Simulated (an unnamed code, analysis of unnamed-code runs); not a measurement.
# AlN (P6_3mc): V_N, q = +1, part 2 of 2

How does the lattice of AlN (P6_3mc) respond to V_N at charge +1, and which states lie at the filling edge? The model is a cell of 72 host atoms with 1 N taken out.

unnamed code; plane-wave PAW DFT, PBE; relaxation and single points of a defect supercell at fixed charge in a uniform background.

So far: Starting point; Relaxation, PBE.

## 3. Single point on the relaxed structure

Level of this step: plane-wave PAW DFT, PBE; single point of a charged defect supercell on the structure relaxed with PBE; PAW set soft_1 (unnamed code).

The relaxed structure is kept and the sampling changed to a 2×2×2 shifted mesh. This run also reports how far each state near the gap is spread.

The sampling is now a 2×2×2 shifted mesh.

qp1.point/input.yaml reads:

```yaml
crystal:
  checkpoint: "../qp1.relax_smeared.run"
  host: checkpoint
total_charge: 1
basis:
  ecutwfc: 420
  xc_grid: 2
hamiltonian:
  xc: pbe
  pseudopotentials: { kind: paw, paw: { folder: soft_1 } }
kpoints:
  mp_grid: { grid: [2, 2, 2], shift: [0.5, 0.5, 0.5] }
scf:
  occupations: { method: fermi_dirac, width: 0.01 }
  max_iter: 60
output:
  forces: true
  eigenvalues: true
  charged_corrections:
    epsilon: [4.49, 4.49, 4.72]
    static_epsilon: [8.15, 8.15, 9.65]
    defect_position: [0.555556, 0.444444, 0.440382]
  eigenstates: { localisation: true }
  populations: true
  band_densities: [{ bands: [v1, v1] }, { bands: [c1, c1] }]
  write_density: true
  write_potential: true
  volumetric_format: npy
checkpoint:
  read: "../qp1.relax_smeared.run"
  write: "../qp1.point.run"
  compress: false
  write_wavefunctions: false
  write_every: 100000
```

The run is started by

```bash
$ dft run input.yaml --threads 4 --pin off --max-ram 7536MiB --backend cpu --events-out ev --progress --plain --runs-dir out
```

Numbers of over 12 decimals in the logs are rounded to 6 here.

Output:

```text
[...]
Warning: at least one further symmetry operation maps every atom of the structure, as the run holds it, onto an atom to within 1.10e-5 (fractional), and is not used: to satisfy it, and what else the atoms miss by up to 2.00e-5, twice [...]
crystal.checkpoint: the structure is that of <dir>, a `relax` run, at its step 5: its result, under pbe at a charge of 1 e; 71 atoms read, 0 with a starting moment; crystal.structure_sha256 for this input is
[...]
Crystal: 71 atoms, lattice volume = 766.132 Å³
Basis set: ecut = 420 eV, 14913 PW (Γ), exchange–correlation on 128×128×144 points (8 copies of the dense FFT grid, shifted against one another)
Bands: 212, of which v1, the nominal top of the filled ones, is band 141 counted from 1 (140 counted from 0)
Symmetry: 1 space group operations
[...]
k-points: 4 of 8 (time reversal used)
[...]
iter 1 solved again at ethr=3.64e-5 eV; its pass at ethr=3.10e-3 eV (dr2=1.03e-1 eV) is discarded
[...]
SCF iter   8: F=-32893.919684 eV  HF=-32893.919684 eV  |F-HF|=6.35e-9  |Δ(HF+E_count)|=   9.69e-9  Δρ=1.33e-6  dr2=1.25e-8  ethr=3.55e-11  ⟨swp⟩=6.0  Hψ=3680  notcnv=0
SCF 1 converged in 8 iterations: F = -32893.919684 eV  dr2 = 1.25e-8
[...]
SCF converged after 8 iterations
Free energy (F): -32893.919684 eV
[...]
Internal energy: -32893.919684 eV  (E = F + TS)
E sigma→0 (E₀):  -32893.919684 eV
Fermi energy:    8.981079 eV
[...]
--- Forces (eV/Å), atoms counted from 1 ---
  atom   1  Al     0.00021667     0.00069978     0.10371327
  atom   2  Al     0.01968830     0.01020297     0.04943781
  [... 23 atoms left out ...]
  atom  26  Al    -0.00125755     0.04554892    -0.01741254
  [... 1 atom left out ...]
  atom  28  N     -0.00118590    -0.02572112    -0.05198452
  [... 3 atoms left out ...]
  atom  32  N     -0.00143849    -0.00238317    -0.05834345
  atom  33  Al     0.00170699    -0.00157096     0.11803952
  atom  34  Al     0.03846587    -0.02265061    -0.01552043
  atom  35  N     -0.02475938     0.01482812    -0.05239634
  [... 3 atoms left out ...]
  atom  39  N     -0.00489711     0.00315829    -0.05815440
  [... 17 atoms left out ...]
  atom  57  Al    -0.03998922    -0.02218503    -0.01641953
  [... 1 atom left out ...]
  atom  59  N      0.02122296     0.01410976    -0.05166234
  [... 3 atoms left out ...]
  atom  63  N      0.00149108     0.00261450    -0.05827544
  [... 8 atoms left out ...]
  max |Σ_I F_I| component: 7.82e-5 eV/Å
[...]
F Makov-Payne    = n/a  (the rows are of the electrons' constant alone; dft place-levels tells what screens the charge)
[...]
--- Band table (eV) ---
[...]
[... further k-points left out ...]
--- Löwdin populations: 71 sites ---
  site symbol       q [e]
     0     Al      1.9141
     1     Al      1.9159
  [... 23 atoms left out ...]
    25     Al      2.0970
  [... 1 atom left out ...]
    27      N      6.0011
  [... 3 atoms left out ...]
    31      N      5.9976
    32     Al      2.0512
    33     Al      2.0974
    34      N      6.0012
  [... 3 atoms left out ...]
    38      N      5.9976
  [... 17 atoms left out ...]
    56     Al      2.0971
  [... 1 atom left out ...]
    58      N      6.0011
  [... 3 atoms left out ...]
    62      N      5.9976
  [... 8 atoms left out ...]
  spilling = 0.007633 (of n_electrons = 282.000000)
--- Band densities, each state counted as filled ---
  window                                       electrons  max residual (eV)  cut levels
  bands: [v1, v1]                               2.000000             2.5e-9           0
  bands: [c1, c1]                               2.000000             2.0e-4           0
```

Wall time 50 s (4 threads of Arm Neoverse V2, shared host); peak memory 3 GiB; 3.3 min of CPU time.

Under PBE at a 2×2×2 shifted mesh the largest force component on this structure is 0.12 eV/Å, so it isn't at rest in these settings.

From eigenstates.tsv, first k-point; energies on the run's zero. The participation number counts the atoms that a state is spread over, of 71; bands count from 0.

| spin | band | energy (eV) | occupation | participation | largest share on | share |
| --- | --- | --- | --- | --- | --- | --- |
| both | 135 | 6.266 | 2.00 | 38.4 | N62 | 0.06 |
| both | 136 | 6.397 | 2.00 | 40.2 | N38 | 0.06 |
| both | 137 | 6.446 | 2.00 | 38.6 | N23 | 0.05 |
| both | 138 | 6.519 | 2.00 | 36.2 | N23 | 0.05 |
| both | 139 | 6.611 | 2.00 | 38.5 | N54 | 0.05 |
| both | 140 | 7.281 | 2.00 | 13.6 | Al34 | 0.13 |
| both | 141 | 10.681 | 0.00 | 10.7 | Al57 | 0.19 |
| both | 142 | 10.858 | 0.00 | 11.9 | Al33 | 0.23 |
| both | 143 | 10.898 | 0.00 | 10.5 | Al34 | 0.22 |
| both | 144 | 12.069 | 0.00 | 64.8 | Al10 | 0.03 |
| both | 145 | 12.117 | 0.00 | 67.8 | Al57 | 0.02 |

Under PBE at the first k-point of a 2×2×2 shifted mesh, the highest filled state is spread over 14 of 71 atoms, and the lowest empty one, 3.40 eV above it, is spread over 11 of 71 atoms.

Valence electrons by atom (Löwdin), nearest atoms first, with the excess over far atoms of the same element, which can also hold differences between inequivalent host sites (the log counts sites from 0):

| atom | distance from the centre (Å) | electrons | excess |
| --- | --- | --- | --- |
| Al57 | 1.95 | 2.097 | 0.179 |
| Al26 | 1.95 | 2.097 | 0.179 |
| Al34 | 1.96 | 2.097 | 0.179 |
| Al33 | 2.03 | 2.051 | 0.133 |
| N59 | 3.08 | 6.001 | -0.005 |
| N28 | 3.08 | 6.001 | -0.005 |
| N35 | 3.08 | 6.001 | -0.005 |
| N63 | 3.08 | 5.998 | -0.009 |

Smooth density of the highest filled band in the ac plane at fractional y = 0.444, through the centre, with atoms of Al and N within 0.45 Å of it.

Ten steps, logarithmic in the rise over the least value, from '0' (0.00 Å⁻³) to '9' (0.11 Å⁻³), each cell a mean:
```
00013553100001210000024541
00012453100001210000024531
00012442000001110000014531
00001221000000000000002221
00000100000000000000000110
00000000110000000000110000
00000000101221012210000000
00000000012321012332000000
00000000112101110122100000
00000000100245554310110000
11111011113677777642011001
32234234225889999864134234
43457777436899999974267676
43357887436899999874268786
32245445225789999863145354
11112012113678998642022012
00000001101357776420011000
00000000111122332111110000
00000000023321002332100000
00000000001232112221000000
00000000110011111100110000
00000000110000000001100000
00001110000000000000000110
00012331000000110000012331
```
Columns run along a (9.4 Å), rows up along c (10.0 Å). Atoms in or near the plane, at fractional coordinates: Al at (0.22, 0.25), N at (0.22, 0.44), Al at (0.22, 0.75), N at (0.22, 0.94), Al at (0.55, 0.24), Al at (0.55, 0.75), N at (0.55, 0.94), Al at (0.89, 0.25), N at (0.89, 0.44), Al at (0.89, 0.75), N at (0.89, 0.94).

Smooth density of the lowest empty band in the ac plane at fractional y = 0.444, through the centre, with atoms of Al and N within 0.45 Å of it.

Values in Å⁻³, 13 rows by 16 columns, each cell a mean:
```
0.000 0.000 0.000 0.004 0.004 0.000 0.000 0.000 0.001 0.001 0.000 0.000 0.000 0.004 0.006 0.001
0.000 0.000 0.000 0.002 0.001 0.000 0.000 0.000 0.000 0.000 0.000 0.000 0.000 0.001 0.003 0.001
0.000 0.000 0.000 0.000 0.001 0.001 0.001 0.000 0.000 0.000 0.000 0.001 0.001 0.001 0.000 0.000
0.000 0.000 0.000 0.000 0.001 0.001 0.001 0.001 0.001 0.001 0.001 0.001 0.001 0.001 0.000 0.000
0.000 0.000 0.000 0.000 0.000 0.001 0.002 0.004 0.010 0.010 0.004 0.001 0.000 0.000 0.000 0.000
0.001 0.001 0.001 0.000 0.000 0.006 0.021 0.030 0.029 0.028 0.027 0.016 0.004 0.000 0.000 0.001
0.004 0.004 0.004 0.009 0.014 0.007 0.032 0.037 0.019 0.018 0.034 0.028 0.006 0.008 0.008 0.004
0.004 0.004 0.007 0.014 0.022 0.004 0.019 0.024 0.015 0.014 0.025 0.021 0.005 0.014 0.013 0.006
0.001 0.002 0.002 0.001 0.001 0.003 0.014 0.034 0.054 0.055 0.036 0.015 0.004 0.001 0.001 0.001
0.000 0.000 0.000 0.000 0.000 0.001 0.003 0.012 0.015 0.015 0.012 0.003 0.001 0.000 0.000 0.000
0.000 0.000 0.000 0.000 0.001 0.001 0.001 0.001 0.001 0.001 0.001 0.001 0.000 0.001 0.000 0.000
0.000 0.000 0.000 0.001 0.001 0.001 0.001 0.000 0.000 0.000 0.000 0.001 0.001 0.001 0.001 0.000
0.001 0.001 0.000 0.001 0.000 0.000 0.000 0.000 0.000 0.000 0.000 0.001 0.001 0.001 0.001 0.001
```
Columns run along a (9.4 Å), rows up along c (10.0 Å). Atoms in or near the plane, at fractional coordinates: Al at (0.22, 0.25), N at (0.22, 0.44), Al at (0.22, 0.75), N at (0.22, 0.94), Al at (0.55, 0.24), Al at (0.55, 0.75), N at (0.55, 0.94), Al at (0.89, 0.25), N at (0.89, 0.44), Al at (0.89, 0.75), N at (0.89, 0.94).

Electrostatic potential energy in the ac plane at fractional y = 0.444, through the centre, with atoms of Al and N within 0.45 Å of it. With pseudopotentials it is smooth inside the atoms' cores, unlike the true potential.

Ten even steps from '_' (-32 eV) to '@' (11 eV), each cell a mean:
```
%%####%%==____==%%####%%##::____**%%####%%**..__::##
@@%%%%%%==____--%%%%%%@@##..____++@@%%%%@@**____..##
@@@@@@@@##----##@@@@@@@@@@**--==%%@@@@@@@@%%==--++@@
@@@@@@@@%%####%%@@@@@@@@%%##**##%%@@@@@@@@%%##**##%%
@@@@@@##**####**##@@@@@@##**##****%%@@@@%%****##****
%%@@@@****@@@@****@@@@%%**##@@@@**##@@@@##++@@@@%%++
%%@@@@##**%%%%**##@@@@%%****@@%%**%%@@@@%%++##@@##**
@@@@@@%%**++++**%%@@@@@@%%**++++##%%@@@@@@##++++**##
@@@@@@@@@@%%%%@@@@@@@@@@@@%%%%%%@@@@@@@@@@@@%%%%%%@@
@@@@@@@@@@@@@@@@@@@@@@@@@@@@@@@@@@@@@@@@@@@@@@@@@@@@
%%##%%%%@@@@@@@@@@%%##%%@@@@@@@@@@%%%%%%%%@@@@@@@@@@
##**##%%%%****%%%%##**##%%@@@@@@@@%%##**%%%%##**%%%%
%%####%%++____==%%####%%@@@@@@@@@@%%####%%**..__::##
@@%%%%%%==____--%%%%%%%%@@@@@@@@@@@@%%%%@@++____..##
@@@@@@@@##----##@@@@@@@@@@@@@@@@@@@@@@@@@@%%==--++@@
@@@@@@@@%%####%%@@@@@@@@@@%%##%%%%@@@@@@@@%%######%%
@@@@@@##++******##@@@@@@##++++++**%%@@@@%%**********
%%@@@@****@@@@****@@@@%%**##@@%%++##@@@@%%++@@@@%%++
%%@@@@##**%%%%**##@@@@%%**##@@%%**##@@@@%%**%%@@##**
@@@@@@%%********%%@@@@@@##********%%@@@@@@##******##
@@@@@@@@%%%%%%%%@@@@@@@@@@%%####%%@@@@@@@@@@%%%%%%@@
@@@@@@@@@@@@@@@@@@@@@@@@@@@@@@@@@@@@@@@@@@@@@@@@@@@@
%%##%%@@@@@@@@@@@@%%##%%@@@@@@@@@@%%%%%%%%@@@@@@@@@@
##**##%%%%####%%%%##**##%%%%**##%%%%##**%%%%##**%%%%
```
Columns run along a (9.4 Å; values clipped at the 3rd and 97th percentile), rows up along c (10.0 Å). Atoms in or near the plane, at fractional coordinates: Al at (0.22, 0.25), N at (0.22, 0.44), Al at (0.22, 0.75), N at (0.22, 0.94), Al at (0.55, 0.24), Al at (0.55, 0.75), N at (0.55, 0.94), Al at (0.89, 0.25), N at (0.89, 0.44), Al at (0.89, 0.75), N at (0.89, 0.94).

From the caveats of place-levels on the PBE run of this state at a 2×2×2 shifted mesh, each cut to its opening words:

- charge +1: it parts from the run at its places by a charge that spreads by about 1.5 Å along one vector (1.4 Å or more is wide), by its potential at epsilon [4.49, 4.49, [...]

## 4. Summary of results

```
charge                                                                 : +1
total moment                                                           : none, the run has no spin polarisation
energy gained in the first finished relaxation of this state as set up : 2.01 eV, from the randomly displaced start
largest displacement from the ideal sites                              : 0.11 Å
atoms nearest to the centre                                            : Al 1.95, Al 1.95, Al 1.96, Al 2.03, N 3.08, N 3.08, N 3.08, N 3.08, N 3.09, N 3.09, Al 3.11, N 3.12, N 3.12, N 3.12 Å
highest filled state at the first k-point                              : spread over 14 of 71 atoms
lowest empty state at the first k-point                                : 3.40 eV above it, spread over 11 of 71 atoms
```

**Reading.** At charge +1 the cell relaxes by 2.01 eV from its start (a figure that depends in part on that start) in its first finished relaxation; after the last one (PBE) atoms stand up to 0.11 Å from the ideal sites; at the first k-point the highest filled state is spread over 14 of 71 atoms and the lowest empty one lies 3.40 eV above it. place-levels (PBE) holds charge +1 at 0 μB, and puts (+2/+1) at 0.09 eV and (+1/0) at 3.30 eV above the valence top, with a gap of 4.02 eV. The energy fell by 2.011 eV from the randomly displaced start; against the sites as typed, Al33 ends farthest off, by 0.11 Å, once the mean shift is taken out. Against a neutral run at the same places, place-levels reads the difference in charge as wide (1.51 Å where it is widest against the cell, wide from 1.41 Å); the carrier so read can be that of either run. What this leaves open: PBE makes the gap too small and tends to spread out bound carriers; force components of up to 0.12 eV/Å remain in a run at the final settings.

[Logs are printed without paths, hosts, clocks, repeated set-up lines and the standing remarks that a program may print on its own settings, such as how far it seeks lower states.]

[Hosts, paths, dates, database ids (printed as entryN), source tags and the programs' standing remarks are cut or masked in the printed files.]

[A defect's name tells the site on which it was built; relaxed atoms can leave that site.]

[For some hosts the program warned that the k-mesh of the response run may be too coarse for force constants and the static dielectric constant; such warnings are not shown here.]
